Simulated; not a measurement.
# Resistivity of hcp osmium at 100 K, carried down from 300 K by the Bloch–Grüneisen law

Osmium is one of the platinum-group metals considered for very narrow interconnects, and some circuits are meant to run cold. I have a computed phonon-limited resistivity for the hexagonal close-packed metal at 300 K, averaged over the axes, and want to know how much of it is left at 100 K. A full Boltzmann solution exists for both temperatures. Before trusting its ratio I want one by hand.

## From the Boltzmann equation to one integral

The lowest-order solution of the Boltzmann equation for scattering by phonons is

ρ(T) ∝ T ∫ (dω/ω) α²F_tr(ω) x² / [(eˣ − 1)(1 − e⁻ˣ)], x = ħω/k_BT.

Here α²F_tr is the phonon spectrum weighted by the coupling and by the loss of current in each collision. I replace osmium's complicated Fermi surface by a sphere of radius k_F and leave out Umklapp processes. Four powers of the phonon wavevector q then have to be collected:

- The final states on the sphere give a phase space q dq.
- The squared matrix element of a longitudinal mode gives one more power of q.
- The current loss is 1 − cos θ = q²/2k_F², which gives two more.

With a Debye spectrum, ω ∝ q, this makes α²F_tr ∝ ω⁴ up to the cut-off k_BΘ/ħ. I assume the sphere is wide enough for q to reach that cut-off. Changing the variable to x gives

ρ(T) = A (T/Θ)⁵ J₅(Θ/T),

J₅(y) = ∫₀ʸ x⁵ dx / [(eˣ − 1)(1 − e⁻ˣ)].

At high temperature J₅ → y⁴/4 and ρ ∝ T. At low temperature J₅ is constant and ρ ∝ T⁵. The unknown A drops out of a ratio:

ρ(T)/ρ(T₀) = (T/T₀)⁵ J₅(Θ/T) / J₅(Θ/T₀).

For Θ I take the value from the second moment of the phonon spectrum. For small x the thermal factor in the first integral is 1 − x²/12 + …, so the first departure from ρ ∝ T is governed by a mean square frequency. The low-temperature heat capacity sees only the long sound waves of this very stiff metal. It gives a markedly higher Debye temperature, which would make the resistivity fall too fast here.

| quantity | symbol | value | unit | origin |
| --- | --- | --- | --- | --- |
| Debye temperature from the second moment of the phonon spectrum | Θ | 305 | K | computed [1] |
| resistivity at 300 K | ρ(T_0) | 8.035 | µΩ cm | computed [1] |
| temperature of the anchor | T_0 | 300 | K | chosen condition |
| temperature asked for | T | 100 | K | chosen condition |
| meshes of the full calculation: k mesh of the density; phonon wavevectors solved; fine mesh of the Fermi-surface sums (the scattering mesh) | meshes | 12×12×6; 3×3×2; 18×18×12 | – | computed [1] |
| mean resistivity at 300 K on a scattering mesh of half the divisions, relative to the full mesh (a gauge of the mesh error) | δ_mesh | −5.3 | % | computed [1] |
| volume per atom of the cell used | V_calc | 14.27 | Å³ | computed [1] |
| volume per atom of the measured cell | V_exp | 13.98 | Å³ | cell of a diffraction study, from a crystallographic database (temperature not stated) |

[1] Computed: unnamed code, DFT PBE, scalar-relativistic, plane waves, PAW.

Starting structures of one or more of the runs came from the Crystallography Open Database.

## The numbers

The two reduced inverse temperatures are

y₀ = Θ/T₀ = 305 K / 300 K = 1.017

y = Θ/T = 305 K / 100 K = 3.050

For the colder point I tabulate the integrand of J₅ at nine equally spaced points.

integrand of J₅ at nine equally spaced points up to y (pure mathematics):

| x | x⁵/[(eˣ − 1)(1 − e⁻ˣ)] |
| --- | --- |
| 0 | 0 |
| 0.3812 | 0.05475 |
| 0.7625 | 0.4225 |
| 1.144 | 1.343 |
| 1.525 | 2.932 |
| 1.906 | 5.162 |
| 2.287 | 7.877 |
| 2.669 | 10.84 |
| 3.050 | 13.77 |

Simpson's rule with the spacing 0.3812 gives

J₅(y) = (0.3812/3) × [0 + 4 × (0.05475 + 1.343 + 5.162 + 10.84) + 2 × (0.4225 + 2.932 + 7.877) + 13.77] = 13.45.

A fine trapezoid rule gives the same value. Carried only up to y₀, it gives

J₅(y₀) = 0.2526.

The series y₀⁴/4 − y₀⁶/72 + y₀⁸/1920 reproduces this to within one unit of the last figure. The ratio is then

ρ(T)/ρ(T₀) = (100/300)⁵ × 13.45/0.2526 = 0.2191.

A purely linear law would have given 1/3, and a pure T⁵ law about 0.004. At 100 K osmium is therefore still much nearer the linear regime. The resistivity and the factor gained are

ρ(T) = 8.035 µΩ cm × 0.2191 = 1.76 µΩ cm

g = 1/0.2191 = 4.56

## Against the full solution

| quantity | by hand | reference | unit | hand value less reference |
| --- | --- | --- | --- | --- |
| ratio of the resistivities | 0.2191 | 0.210 (a) | – | +0.0091 (+4.3 %) |

(a) Full calculation, as in [1].

The reference is a ratio of two full Boltzmann solutions with computed phonons and matrix elements, not a measurement. My estimate is 4.3 % above it. Halving the divisions of the scattering mesh changes the computed resistivity at 300 K by −5.3 %, and the run's own strict test marks that resistivity as not yet converged. At 100 K the change is nearly the same, so almost all of it divides out of the ratio.

The agreement is partly a cancellation. With the full coupling spectrum, the lowest-order solution gives a ratio roughly 5 % above mine: the law's simple spectrum makes the resistivity fall a little too fast. Going from the lowest order to the full solution then lowers the ratio by about 9 %.

The agreement therefore doesn't confirm the picture behind the law. So far from the T⁵ regime, the ratio depends only weakly on the exact shape of α²F_tr. Osmium also has d states at the Fermi level, and scattering from light s-like into heavy d-like states needs no small-angle factor. Taken alone, that gives more weight to soft phonons, which freeze out later, and so slows the fall. Well below 100 K, however, the full solution falls faster than the law: at 50 K the law's ratio is already about 40 % too high. I wouldn't use the law there.

Both sides of the comparison also rest on the same phonon calculation, so an error in its frequencies would hardly show.

## What a line gains, and what limits the answer

Cooling from 300 K to 100 K lowers the resistance of a thick, clean osmium line by a factor of about 4.6. In a thin line, surfaces and grain boundaries add a part ρ_s that hardly depends on temperature, and the factor becomes

[ρ(T₀) + ρ_s] / [ρ(T) + ρ_s].

If ρ_s is as large as ρ(T), this is (g + 1)/2, a little under three.

For the clean metal, the factor found by hand also depends on the choice of Θ. At fixed temperature, J₅ varies locally as a power of Θ, with the exponent

d ln J₅/d ln Θ = y⁶ / [(eʸ − 1)(1 − e⁻ʸ) J₅(y)].

This is about 3.1 at 100 K and about 3.9 at 300 K, so near these values

ρ(T)/ρ(T₀) ∝ Θ^(−0.8).

A Debye temperature 10 % higher lowers the ratio by about 8 %. The full calculation gives soft modes more weight than the law's ω⁴ spectrum does: for the law to match the second moment of the computed coupling, Θ would have to be about 7 % lower. The computed cell brings a smaller error: it is larger than the measured cell by 0.29 Å³ per atom, or about 2 %. With a Grüneisen parameter of roughly 2, typical of metals, that makes Θ about 4 % too low and the ratio about 3 % too high.

The resistivity at 100 K is also proportional to the anchor ρ(T₀), whose error passes through undiminished. For a real line I would replace the computed anchor by a measured one and keep the ratio.

Wall times in the study that this comes from, which may hold more runs than are used here (PBE, Os, 2 atoms, cutoff 420 eV), all on 4 threads of Arm Neoverse V2, shared host:

| run | k-mesh | q-mesh | dense mesh | runs | wall time |
| --- | --- | --- | --- | --- | --- |
| cell relaxation | 9×9×6 | – | – | 1 | 2.1 s |
| cell relaxation | 12×12×8 | – | – | 2 | 2.4 to 2.6 s each |
| DFPT phonons and electron-phonon coupling | 12×12×6 | 3×3×2 | 18×18×12 | 1 | 4.2 min |
